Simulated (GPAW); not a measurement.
**InP: convergence and level of theory in optics**

Aim: to see which settings the spectrum of InP depends on, and what each costs. The cell comes from an older database entry, whose edges can differ from later determinations, mostly by under a per cent.

Calculated with GPAW 26.7.0; DFT, PBE, plane-wave PAW (GPAW data sets), scalar-relativistic, RPA, optical limit.

The database entry behind the starting cell differs from later determinations by our own check (0.1 to 0.3 % short, probably kX units), so it need not match the best structure at ambient conditions.

**1. Set-up**

Symmetry: F-43m, No. 216, cubic system. Conventional cell: a = 5.861 Å, b = 5.861 Å, c = 5.861 Å, α = 90.00°, β = 90.00°, γ = 90.00°. In has 4 P at 2.54 Å nearest. Nearest to P lie 4 In at 2.54 Å. Farther neighbours are not listed.

Structure file:

```
In P
1.0
     0.00000    2.93050    2.93050
     2.93050    0.00000    2.93050
     2.93050    2.93050    0.00000
In P
1 1
Direct
  0.00000 0.00000 0.00000
  0.75000 0.75000 0.75000
```

**2. Bands for the response**

At the fixed density, many empty bands are solved on the mesh of the response, since the spectrum sums over them.

This step: DFT, PBE, plane-wave PAW (GPAW data sets), scalar-relativistic, bands at fixed density (GPAW 26.7.0).

The input, nscf.py:

```python
from ase.dft.bandgap import bandgap
from gpaw import GPAW, FermiDirac

calc = GPAW('gs.gpw').fixed_density(kpts={'size': (12, 12, 12), 'gamma': True}, nbands=44, convergence={'bands': 38},
                                    occupations=FermiDirac(0.001), txt='nscf.txt')
print('gap (eV)', bandgap(calc, output=None)[0])
print('direct gap (eV)', bandgap(calc, direct=True, output=None)[0])
print('top band over the Fermi level (eV)', min(calc.get_eigenvalues(kpt=k)[37] for k in range(len(calc.get_ibz_k_points()))) - calc.get_fermi_level())
calc.write('full.gpw', mode='all')
```

On the command line:

```console
> OMP_NUM_THREADS=1 python nscf.py
```

Numbers of over 12 decimals in the logs are rounded to 6 here.

Log:

```text
Diagonalizing LCAO Hamiltonian
Converting LCAO to pw mode
convergence criteria:
- Maximum integral of absolute [eigenst]ate change: 4e-08 eV^2 / valence electron
maximum number of iterations: 150

SCF iterations
|iter     |      energy | eigst |  dens |
|iter:   1||             | +3.73 |       |
|iter:   2||             | +2.25 |       |
|iter:   3||             | +1.28 |       |
[...]
|iter:  13||             | -6.70 |       |
|iter:  14||             | -7.27 |       |
|iter:  15||             | -7.77c|       |
SCF steps: 15
  __  _  _
 | _ |_)|_||  |
 |__||  | ||/\| - 26.7.0

Versions:
  Python: 3.12.14
  ASE:    3.29.0
  Numpy:  2.5.5
  Scipy:  1.18.1
  Libxc:  7.0.0

Input parameters:
  mode=PW(ecut=550.0),
  convergence={'bands': 38},
  gpts=array([24, 24, 24]),
  kpts=MonkhorstPack(size=(12, 12, 12), gamma=True),
  maxiter=150,
  nbands=44,
  occupations=Occupations(name='fermi-dirac', width=0.001, fixmagmom=False),
  parallel={},
  xc=XC(name='PBE')

--- standard output ---
gap (eV) 0.710206
direct gap (eV) 0.710206
top band over the Fermi level (eV) 31.822789
```

Run time: 2.1 min. Hardware: 1 thread of Arm Neoverse V1, shared host; peak memory 0.25 GiB.

This step gave:

```
gap on the k-mesh      : 0.7102 eV
direct gap on the mesh : 0.7102 eV
```

**3. Dielectric function, RPA**

Local fields let the induced charge screen the field inside the cell, which as a rule lowers ε, most along directions where the density is uneven.

This step: DFT, PBE, plane-wave PAW (GPAW data sets), scalar-relativistic, RPA, optical limit (GPAW 26.7.0).

The input, df.py:

```python
from gpaw.response.df import DielectricFunction

df = DielectricFunction('full.gpw', frequencies={'type': 'nonlinear', 'domega0': 0.03, 'omega2': 8},
                        ecut=70,
                        eta=0.12,
                        nbands=38,
                        txt='df.txt')
for direction in ['x']:
    df.get_dielectric_function(xc='RPA', direction=direction, filename=f'df_{direction}.csv')
```

On the command line:

```console
> OMP_NUM_THREADS=1 python df.py
```

Log:

```text
Using integrator: PointIntegrator
NonLinearFrequencyDescriptor(from 0.000 to 49.845 eV, 465 points)
Nonperiodic BCs:  [False False False]
Using integrator: PointIntegrator
NonLinearFrequencyDescriptor(from 0.000 to 49.845 eV, 465 points)
Nonperiodic BCs:  [False False False]

Calculating chi0 body with:
    Ground state adapter containing:
    Number of spins: 1
    Number of kpoints: 1728
    Number of irreducible kpoints: 72
    Number of completely occupied states: 9
    Number of partially occupied states: 9

    Linear response parametrization:
    q_c: [0.0, 0.0, 0.0]
[...]
Calculating chi0 optical extensions with:
    Ground state adapter containing:
    Number of spins: 1
    Number of kpoints: 1728
    Number of irreducible kpoints: 72
    Number of completely occupied states: 9
    Number of partially occupied states: 9

    Linear response parametrization:
    Number of frequency points: 465
    Planewave cutoff: 70.0
    Number of bands: 38
    Number of planewaves: 59
    Broadening (eta): 0.12
Integrating chi0 head and wings.

Symmetries of q_c:
    Direct symmetries (Uq -> q): 24
    Indirect symmetries (TUq -> q): 24
In total 48 allowed symmetries.

72 groups of equivalent kpoints. 95.833333% reduction.

Integral kind: spectral function wings
```

Run time: 17 s. Hardware: 1 thread; peak memory 0.3 GiB.

This step gave:

- electronic dielectric constant ε∞, mean over x, y and z (by symmetry where fewer were run): 11.00

The Im ε, E ∥ x has structure finer than the step of the table below, so its rows give means over 0.25 eV, whole bins alone (the curve runs from 0 to 14.0 eV). Peaks (eV: height): 0.716: 3.41, 2.470: 10.1, 3.098: 11.1, 4.290: 16.9.

Sum at mesh points, not converged in k; values under the direct gap are tails of Lorentzian lines. The Im ε, E ∥ x by photon energy; means over each step:

| photon energy (eV) | Im ε, E ∥ x |
| --- | --- |
| 0.25 | 0.232 |
| 0.50 | 1.07 |
| 0.75 | 2.64 |
| 1.00 | 0.994 |
| 1.25 | 1.53 |
| 1.50 | 3.15 |
| 1.75 | 2.32 |
| 2.00 | 4.25 |
| 2.25 | 5.37 |
| 2.50 | 9.08 |
| 2.75 | 7.52 |
| 3.00 | 9.48 |
| 3.25 | 8.49 |
| 3.50 | 8.22 |
| 3.75 | 9.58 |
| 4.00 | 12.4 |
| 4.25 | 15.8 |
| 4.50 | 14.2 |
| 4.75 | 14.7 |
| 5.00 | 11.0 |
| 5.25 | 7.92 |
| 5.50 | 7.12 |
| 5.75 | 7.29 |
| 6.00 | 6.61 |
| 6.25 | 7.47 |
| 6.50 | 5.86 |
| 6.75 | 4.25 |
| 7.00 | 3.76 |
| 7.25 | 3.47 |
| 7.50 | 3.02 |
| 7.75 | 2.65 |
| 8.00 | 2.60 |
| 8.25 | 2.46 |
| 8.50 | 2.28 |
| 8.75 | 2.19 |
| 9.00 | 1.62 |
| 9.25 | 1.47 |
| 9.50 | 1.43 |
| 9.75 | 1.53 |
| 10.00 | 1.46 |
| 10.25 | 1.20 |
| 10.50 | 1.10 |
| 10.75 | 0.935 |
| 11.00 | 0.838 |
| 11.25 | 0.837 |
| 11.50 | 0.743 |
| 11.75 | 0.604 |
| 12.00 | 0.606 |
| 12.25 | 0.543 |
| 12.50 | 0.531 |
| 12.75 | 0.518 |
| 13.00 | 0.575 |
| 13.25 | 0.534 |
| 13.50 | 0.458 |
| 13.75 | 0.435 |

**4. ALDA kernel with scissors of 2 eV**

The adiabatic LDA kernel adds short-range exchange and correlation to the response; in crystals it binds no excitons.

This step: DFT, PBE, plane-wave PAW (GPAW data sets), scalar-relativistic, linear-response TDDFT with the ALDA kernel, optical limit (GPAW 26.7.0).

Changes to df.py since step 3:

```diff
@@ -6,4 +6,5 @@
                         nbands=38,
+                        eshift=2,
                         txt='df.txt')
 for direction in ['x']:
-    df.get_dielectric_function(xc='RPA', direction=direction, filename=f'df_{direction}.csv')
+    df.get_dielectric_function(xc='ALDA', direction=direction, filename=f'df_{direction}.csv')
```

On the command line:

```console
> OMP_NUM_THREADS=1 python df.py
```

Log:

```text
Using integrator: PointIntegrator
NonLinearFrequencyDescriptor(from 0.000 to 49.845 eV, 465 points)
Nonperiodic BCs:  [False False False]
Using integrator: PointIntegrator
NonLinearFrequencyDescriptor(from 0.000 to 49.845 eV, 465 points)
Nonperiodic BCs:  [False False False]

Calculating chi0 body with:
    Ground state adapter containing:
    Number of spins: 1
    Number of kpoints: 1728
    Number of irreducible kpoints: 72
    Number of completely occupied states: 9
    Number of partially occupied states: 9

    Linear response parametrization:
    q_c: [0.0, 0.0, 0.0]
[...]
Calculating chi0 optical extensions with:
    Ground state adapter containing:
    Number of spins: 1
    Number of kpoints: 1728
    Number of irreducible kpoints: 72
    Number of completely occupied states: 9
    Number of partially occupied states: 9

    Linear response parametrization:
    Number of frequency points: 465
    Planewave cutoff: 70.0
    Number of bands: 38
    Number of planewaves: 59
    Broadening (eta): 0.12
Integrating chi0 head and wings.

Symmetries of q_c:
    Direct symmetries (Uq -> q): 24
    Indirect symmetries (TUq -> q): 24
In total 48 allowed symmetries.

72 groups of equivalent kpoints. 95.833333% reduction.

Integral kind: spectral function wings
```

Run time: 18 s. Hardware: 1 thread; peak memory 0.77 GiB.

Read-outs, printed or worked out from the files:

| Item | Value |
| --- | --- |
| electronic dielectric constant ε∞, mean over x, y and z (by symmetry where fewer were run) | 7.448 |
| main peak of Im epsilon, first axis | 6.286 eV |

The Im ε has structure finer than the step of the table below, so its rows give means over 0.5 eV, whole bins alone (the curve runs from 0 to 14.0 eV). Peaks (eV: height): base run 0.72: 3.41, 2.47: 10.1, 3.10: 11.1, 4.29: 16.9; ALDA kernel with scissors of 2 eV 2.70: 3.52, 4.47: 11.0, 5.12: 12.1, 6.28: 18.4.

The runs together. The Im ε by photon energy; means over each step:

| photon energy (eV) | base run | ALDA kernel with scissors of 2 eV |
| --- | --- | --- |
| 0.5 | 1.38 | 0.0285 |
| 1.0 | 1.32 | 0.0629 |
| 1.5 | 2.56 | 0.115 |
| 2.0 | 3.91 | 0.239 |
| 2.5 | 8.02 | 1.53 |
| 3.0 | 9.01 | 1.46 |
| 3.5 | 8.19 | 2.78 |
| 4.0 | 12.5 | 4.31 |
| 4.5 | 14.9 | 8.81 |
| 5.0 | 11.2 | 9.93 |
| 5.5 | 7.38 | 9.10 |
| 6.0 | 6.91 | 14.0 |
| 6.5 | 5.91 | 15.8 |
| 7.0 | 3.83 | 11.1 |
| 7.5 | 3.01 | 7.52 |
| 8.0 | 2.60 | 7.14 |
| 8.5 | 2.30 | 5.78 |
| 9.0 | 1.70 | 3.78 |
| 9.5 | 1.45 | 2.99 |
| 10.0 | 1.44 | 2.59 |
| 10.5 | 1.08 | 2.32 |
| 11.0 | 0.852 | 1.71 |
| 11.5 | 0.736 | 1.51 |
| 12.0 | 0.593 | 1.47 |
| 12.5 | 0.524 | 1.08 |
| 13.0 | 0.561 | 0.855 |
| 13.5 | 0.467 | 0.727 |

ε∞ goes from 11.0 to 7.45, at about the same cost with the bands' step included (this step alone took 18 s, against 17 s). Kernel and scissors change together here, so their effects are mixed.

**5. What came out**

```yaml
electronic_dielectric_constant_eps_infinity_mean_over_x_y_and_z_by_symmetry_where_fewer_were_run_rpa: 11.0
```

In words: ε∞ moves in “ALDA kernel with scissors of 2 eV” (-32 %). On the mesh the gap is 0.71 eV and the least direct gap 0.71 eV. In the base spectrum excitons and phonon-assisted transitions are missing; PBE gaps are as a rule too small, which pulls the onset down and ε∞ up. Spin-orbit coupling is left out although heavy atoms are present. In the base run the sum runs over mesh points 0.15 Å⁻¹ apart with no interpolation, so peaks are partly noise of the mesh; over so small a direct gap single mesh points weigh heavily, so ε∞, n and their changes from run to run can be far off.

[Machine, clock and banner lines and Python warnings are left out of the logs.]

[Logs are printed without paths, hosts, clocks, repeated set-up lines and the standing remarks that a program may print on its own settings, such as how far it seeks lower states.]

[Hosts, paths, dates, database ids (printed as entryN), source tags and the programs' standing remarks are cut or masked in the printed files.]
